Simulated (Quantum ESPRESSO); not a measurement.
Consider ZrN (Fm-3m), space group Fm-3m.

The structure is cubic, space group Fm-3m (No. 225). The conventional cell has a = 4.596 Å, b = 4.596 Å, c = 4.596 Å, α = 90.00°, β = 90.00°, γ = 90.00°. Zr has 6 N at 2.30 Å nearest. Nearest to N lie 6 Zr at 2.30 Å. Farther neighbours and most contacts between anions are not listed.

```cif
data_structure
_symmetry_space_group_name_H-M 'P 1'
_symmetry_Int_Tables_number 1
_cell_length_a 3.2498
_cell_length_b 3.2498
_cell_length_c 3.2498
_cell_angle_alpha 60.000
_cell_angle_beta 60.000
_cell_angle_gamma 60.000
_cell_volume 24.27
loop_
_atom_site_label
_atom_site_type_symbol
_atom_site_fract_x
_atom_site_fract_y
_atom_site_fract_z
_atom_site_occupancy
Zr1 Zr 0.50000 0.50000 0.50000 1
N2 N 0.00000 0.00000 0.00000 1
```

Level of theory: DFT PBE, scalar-relativistic, plane waves, PseudoDojo 0.4.1 norm-conserving pseudopotentials, in Quantum ESPRESSO 7.5. Settings: cutoff 1142.9 eV, cold occupations, smearing width 0.2721 eV, n Wannier 9, projections Zr: s;d, N: p, frozen window top 2.5 eV over the Fermi level, coarse k mesh 9×9×9, 3×3×3 q-mesh, 9×9×9 k-mesh, fine q mesh 13×13×13, fine mesh 26×26×26, delta width 0.05 eV, window 0.3 eV. The resistivity rests on one fine mesh, a coarse one, and its convergence is untested: it is no result for this metal. The q mesh of ph.x (3×3×3), the k mesh and smearing of the ground state (9×9×9) and EPW's coarse k mesh (9×9×9) were not varied. Only scattering by harmonic phonons counts; impurities, grain boundaries and thermal expansion are left out, and μ* is typed.

Q: Predict the a2F against phonon energy.

λ = 2∫α²F(ω)/ω dω weights soft modes most: the lower half of the spectrum holds 39 % of the area but 62 % of λ. The coupling constant from the curve is λ = 0.79; modes below 26.4 meV give half. Distinct peaks of the a2F stand at 19.8, 23.7 and 57.6 meV; the one at 57.6 meV is strongest.

The a2F has structure finer than the step of the table below, so its rows give means over 2 meV, whole bins alone (the curve runs from 0.137 to 68.0 meV). Peaks (meV: height): 19.8: 0.893, 23.7: 0.715, 57.6: 1.92.

The a2F by phonon energy; means over each step:

phonon energy (meV), a2F and a bar:
```
        4       0.00 
        6       0.00 
        8       0.00 
       10       0.00 
       12       0.00 
       14       0.01 
       16       0.05 #
       18       0.17 ###
       20       0.62 ###########
       22       0.33 ######
       24       0.65 ###########
       26       0.56 ##########
       28       0.36 ######
       30       0.05 #
       32       0.00 
       34       0.00 
       36       0.00 
       38       0.00 
       40       0.00 
       42       0.00 
       44       0.00 
       46       0.00 
       48       0.00 
       50       0.00 
       52       0.00 
       54       0.11 ##
       56       0.70 ############
       58       1.74 ##############################
       60       1.24 #####################
       62       0.56 ##########
       64       0.00 
       66       0.00
```

Wall times in the study that this comes from, which may hold more runs than are used here (PBE, ZrN, 2 atoms, cutoff 1142.9 eV), all on 8 MPI ranks of Arm Neoverse V2, shared host:

| program | run | k-mesh | q-mesh | fine q-mesh | dense mesh | runs | wall time |
| --- | --- | --- | --- | --- | --- | --- | --- |
| Quantum ESPRESSO's pw.x | cell relaxation | 9×9×9 | – | – | – | 1 | 11 s |
| Quantum ESPRESSO's pw.x | SCF | 9×9×9 | – | – | – | 1 | 4.3 s |
| Quantum ESPRESSO's ph.x | phonons by linear response | 9×9×9 | 3×3×3 | – | – | 1 | 6.1 min |
| Quantum ESPRESSO's pw.x | bands at fixed density | – | – | – | – | 1 | 5.6 s |
| Quantum ESPRESSO's pw.x | states at fixed density | 9×9×9 | – | – | – | 1 | 99 s |
| Quantum ESPRESSO's epw.x | Wannier functions and couplings on the coarse meshes | 9×9×9 | 3×3×3 | – | – | 1 | 10 min |
| Quantum ESPRESSO's epw.x | Eliashberg function and coupling | 9×9×9 | 3×3×3 | 8×8×8 | 16×16×16 | 1 | 74 s |
| Quantum ESPRESSO's epw.x | resistivity from the Boltzmann equation | 9×9×9 | 3×3×3 | 10×10×10 | 20×20×20 | 1 | 2.2 min |
| Quantum ESPRESSO's epw.x | resistivity from the Boltzmann equation (altered settings) | 9×9×9 | 3×3×3 | 8×8×8 | 8×8×8 | 1 | 58 s |
| Quantum ESPRESSO's epw.x | Eliashberg function and coupling | 9×9×9 | 3×3×3 | 13×13×13 | 26×26×26 | 2 | 6 to 6.5 min each |

Each time is that of one step. Some steps read the files of earlier runs, which need not all be listed here.

[The logs of pw.x and epw.x are selected lines.]

[Logs are printed without paths, hosts, clocks, repeated set-up lines and the standing remarks that a program may print on its own settings, such as how far it seeks lower states.]

[Hosts, paths, dates, database ids (printed as entryN), source tags and the programs' standing remarks are cut or masked in the printed files.]
